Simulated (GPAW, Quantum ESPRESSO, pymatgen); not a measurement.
# Which functional reproduces the cell of ScSi2?, part 2 of 2

The experiment: a structure determination of ScSi2 (Journal of Alloys Compd. 203 259 1994; from the Crystallography Open Database) gives coordinates of symmetry P6/mmm and, in the standard setting, a = 3.6620 Å, c = 3.8790 Å; the temperature isn't stated. Of 1 other database entry left by a screen for date, conditions and known doubts (one for each paper, copies merged, outliers from papers on other subjects dropped), 1 agrees within 0.3 % on the edges; its volume differs by -0.3 %. The calculations give a static lattice, without the thermal and zero-point expansion that the measured cell holds, so a cell somewhat smaller than measured can be the better one. The base settings aren't converged: a denser mesh moves the PBE volume by -0.3 %. How near does each level of theory come, and at what cost?

Plane-wave DFT relaxations.

So far, conv a (Å): step 2 (PBE, the base run (Quantum ESPRESSO, GBRV 1.5 ultrasoft)) 4.03; step 3 (PBEsol) 4.00; step 4 (vdW-DF-cx) 4.02; step 5 (rVV10) 4.05.

## (6) rev-vdW-DF2

Level of this step: DFT, rev-vdW-DF2, plane waves, GBRV 1.5 ultrasoft potentials, scalar-relativistic, no spin, cell and ions relaxed at zero pressure, no thermal or zero-point expansion (Quantum ESPRESSO).

rev-vdW-DF2 pairs the second vdW-DF kernel with a softer exchange; it runs on the PBE potentials.

File pw.in:

```
&control
  calculation = 'vc-relax'
  pseudo_dir = './'
  outdir = './tmp'
  disk_io = 'none'
  tstress = .true.
  tprnfor = .true.
  forc_conv_thr = 3.89e-04
  etot_conv_thr = 1.0e-4
  nstep = 60
/
&system
  ibrav = 0
  nat = 3
  ntyp = 2
  ecutwfc = 40
  ecutrho = 240
  occupations = 'smearing'
  smearing = 'fd'
  degauss = 0.00367
  input_dft = 'vdw-df2-b86r'
/
&electrons
  conv_thr = 1.5e-08
  mixing_beta = 0.4
  electron_maxstep = 120
/
&ions
/
&cell
  press_conv_thr = 0.15
/
ATOMIC_SPECIES
  Sc 44.956 sc_pbe_v1.uspp.F.UPF
  Si 28.085 si_pbe_v1.uspp.F.UPF
CELL_PARAMETERS angstrom
  3.66200000 0.00000000 0.00000000
  -1.83100000 3.17138503 0.00000000
  0.00000000 0.00000000 3.87900000
ATOMIC_POSITIONS crystal
  Sc 0.00000000 0.00000000 0.00000000
  Si 0.33333333 0.66666667 0.50000000
  Si 0.66666667 0.33333333 0.50000000
K_POINTS automatic
  10 10 9 0 0 0
```

The run is started by

```bash
OMP_NUM_THREADS=1 mpirun -n 4 pw.x -nk 4 -in pw.in > pw.x.log
```

Log:

```text
[banner, memory and clock lines left out]
Program PWSCF v.7.5 starts

          URL

     IMPORTANT: XC functional enforced from input :
     Exchange-correlation= VDW-DF2-B86R
                           (   1   4  26   0   2   0   0)
     Any further DFT definition will be discarded
     Please, verify this is what you really want

     Message from routine setup:
     using ibrav=0 with symmetry is DISCOURAGED, use correct ibrav instead

[...]
0.00000000  -0.00000000  -0.00000117            0.00       -0.00       -0.17

     Message from routine punch:
     Nothing written, as per user request (disk_io='none')

     [... timings left out ...]
Note: The following floating-point exceptions are signalling: IEEE_UNDERFLOW_FLAG
Note: The following floating-point exceptions are signalling: IEEE_UNDERFLOW_FLAG
Note: The following floating-point exceptions are signalling: IEEE_UNDERFLOW_FLAG
Note: The following floating-point exceptions are signalling: IEEE_UNDERFLOW_FLAG
[key lines of the parts left out:]
!    total energy              =    -113.67452595 Ry
the Fermi energy is    10.8489 ev
convergence has been achieved in  10 iterations
```

Wall time 83 s (4 MPI ranks of Arm Neoverse V1, shared host); peak memory 0.4 GiB.

Conventional cell: a = 4.0299 Å (+10.05 %), c = 3.5916 Å (-7.41 %); volume 16.837 Å³ an atom.

rev-vdW-DF2: volume error +12.1 %, against +13.2 % for PBE; the edges move by 0.79 % at most.

## (7) PBE (QE, PseudoDojo)

Quantum ESPRESSO runs PBE again with another set of potentials, PseudoDojo 0.4.1 norm-conserving, and a cutoff of 1143 eV that wasn't tested.

Edit pw.in of step 6 so:

```diff
@@ -15,4 +15,4 @@
   ntyp = 2
-  ecutwfc = 40
-  ecutrho = 240
+  ecutwfc = 84
+  ecutrho = 336
   occupations = 'smearing'
@@ -20,3 +20,2 @@
   degauss = 0.00367
-  input_dft = 'vdw-df2-b86r'
 /
@@ -33,4 +32,4 @@
 ATOMIC_SPECIES
-  Sc 44.956 sc_pbe_v1.uspp.F.UPF
-  Si 28.085 si_pbe_v1.uspp.F.UPF
+  Sc 44.956 Sc.upf
+  Si 28.085 Si.upf
 CELL_PARAMETERS angstrom
```

Log:

```text
[banner, memory and clock lines left out]
Program PWSCF v.7.5 starts

          URL

     Message from routine setup:
     using ibrav=0 with symmetry is DISCOURAGED, use correct ibrav instead

     G-vector sticks info

     bravais-lattice index     =            0
     lattice parameter (alat)  =       6.9202  a.u.
     unit-cell volume          =     304.0071 (a.u.)^3
     number of atoms/cell      =            3
[...]
0.00000000   0.00000000   0.00000125            0.00        0.00        0.18

     Message from routine punch:
     Nothing written, as per user request (disk_io='none')

     [... timings left out ...]
Note: The following floating-point exceptions are signalling: IEEE_UNDERFLOW_FLAG
Note: The following floating-point exceptions are signalling: IEEE_UNDERFLOW_FLAG
Note: The following floating-point exceptions are signalling: IEEE_UNDERFLOW_FLAG
Note: The following floating-point exceptions are signalling: IEEE_UNDERFLOW_FLAG
[key lines of the parts left out:]
!    total energy              =    -113.79822110 Ry
the Fermi energy is    10.7966 ev
convergence has been achieved in  14 iterations
```

Run time: 2.9 min. Hardware: 4 MPI ranks; peak memory 0.33 GiB; 12 min of CPU time.

Conventional cell: a = 4.0337 Å (+10.15 %), c = 3.6213 Å (-6.64 %); volume 17.009 Å³ an atom.

PBE (QE, PseudoDojo): volume error +13.3 %, against +13.2 % for PBE; the edges move by 0.03 % at most.

## (8) PBE-D3(BJ)

A dispersion term is added to PBE, to see how much it pulls the cell in.

Edit pw.in of step 7 so:

```diff
@@ -15,4 +15,4 @@
   ntyp = 2
-  ecutwfc = 84
-  ecutrho = 336
+  ecutwfc = 40
+  ecutrho = 240
   occupations = 'smearing'
@@ -20,2 +20,5 @@
   degauss = 0.00367
+  vdw_corr = 'dft-d3'
+  dftd3_version = 4
+  dftd3_threebody = .false.
 /
@@ -32,4 +35,4 @@
 ATOMIC_SPECIES
-  Sc 44.956 Sc.upf
-  Si 28.085 Si.upf
+  Sc 44.956 sc_pbe_v1.uspp.F.UPF
+  Si 28.085 si_pbe_v1.uspp.F.UPF
 CELL_PARAMETERS angstrom
```

Log:

```text
[banner, memory and clock lines left out]
Program PWSCF v.7.5 starts

          URL

     Message from routine setup:
     using ibrav=0 with symmetry is DISCOURAGED, use correct ibrav instead

     G-vector sticks info

     bravais-lattice index     =            0
     lattice parameter (alat)  =       6.9202  a.u.
     unit-cell volume          =     304.0071 (a.u.)^3
     number of atoms/cell      =            3
[...]
-0.00000000   0.00000000  -0.00000250           -0.00        0.00       -0.37

     Message from routine punch:
     Nothing written, as per user request (disk_io='none')

     [... timings left out ...]
Note: The following floating-point exceptions are signalling: IEEE_UNDERFLOW_FLAG
Note: The following floating-point exceptions are signalling: IEEE_UNDERFLOW_FLAG
Note: The following floating-point exceptions are signalling: IEEE_UNDERFLOW_FLAG
Note: The following floating-point exceptions are signalling: IEEE_UNDERFLOW_FLAG
[key lines of the parts left out:]
!    total energy              =    -113.69708738 Ry
the Fermi energy is    11.3906 ev
convergence has been achieved in  11 iterations
```

The job ended after 62 s (4 MPI ranks; peak memory 0.34 GiB).

Conventional cell: a = 3.9874 Å (+8.89 %), c = 3.5346 Å (-8.88 %); volume 16.223 Å³ an atom.

PBE-D3(BJ): volume error +8.0 %, against +13.2 % for PBE; the edges move by 2.37 % at most.

## (9) Side by side

```csv
run,Δa (%),Δc (%),c/a,ΔV (%),wall time
PBE,+10.13,-6.67,0.8977,+13.2,55 s
PBEsol,+9.35,-8.32,0.8881,+9.6,62 s
vdW-DF-cx,+9.78,-8.05,0.8872,+10.8,89 s
rVV10,+10.57,-6.40,0.8967,+14.4,77 s
rev-vdW-DF2,+10.05,-7.41,0.8912,+12.1,83 s
"PBE (QE, PseudoDojo)",+10.15,-6.64,0.8978,+13.3,2.9 min
PBE-D3(BJ),+8.89,-8.88,0.8864,+8.0,62 s
```

The measured c/a is 1.0593. Quantum ESPRESSO times are on 4 MPI ranks of Arm Neoverse V1, shared host.

## (10) What came out

| Item | Value |
| --- | --- |
| measured volume | 15.016 Å³ an atom |
| range over the levels shown, base settings | +8.0 to +14.4 % |
| a, PBE-D3(BJ) | 3.9874 Å (measured 3.6620 Å) |
| c, PBE-D3(BJ) | 3.5346 Å (measured 3.8790 Å) |

In words: Among the levels shown here at base settings, second runs of a level in another program or with other potentials apart, nearest the measured volume is PBE-D3(BJ) (+8.0 %) and furthest rVV10 (+14.4 %). Thermal and zero-point motion add to the measured volume, from a few tenths of a percent in stiff or open networks to a few percent in soft salts, soft metals and crystals of the lightest elements, and a static lattice lacks it, so the fair target lies somewhat below the measured value, by an amount that wasn't calculated. The other entries differ from the reference by up to 0.3 % in volume. The order among levels that lie close together is therefore not settled, and convergence was looked at for the base level at most. Dispersion changes the volume by -5.2 points in PBE-D3(BJ). PBE (QE, PseudoDojo) lands +0.1 points from the PBE run with GBRV potentials; its own cutoff and mesh weren't tested. The error isn't isotropic: the best volume hides -8.9 % on c and +8.9 % on a. Older structure determinations can be of non-stoichiometric or impure samples, and a database entry may not state temperature or pressure; a miss of several percent to the same side at every level points at the entry or the magnetic state more than at the functional. A further PBE run with a denser mesh moved an edge by 0.16 % and the volume by -0.3 %, so the base settings aren't converged to better than that, and agreement or rank within it isn't safe. All levels shown miss the measured volume to the same side. That can come from the entry (sample, temperature, coordinates) or from the electronic state as well as from the functionals, and the runs don't tell which. Among the Quantum ESPRESSO levels shown, wall times run from 55 s (PBE) to 89 s (vdW-DF-cx); they depend on the number of relaxation steps and on a shared host as well as on the functional. The series held 12 more runs that this account leaves out, of which 2 used unsound settings on purpose. Further levels at base settings are among them, so «nearest», «furthest» and the ranges hold for the levels shown alone.

[Logs are printed without paths, hosts, clocks, repeated set-up lines and the standing remarks that a program may print on its own settings, such as how far it seeks lower states.]

[Hosts, paths, dates, database ids (printed as entryN), source tags and the programs' standing remarks are cut or masked in the printed files.]

[Quantum ESPRESSO's closing line is left out.]
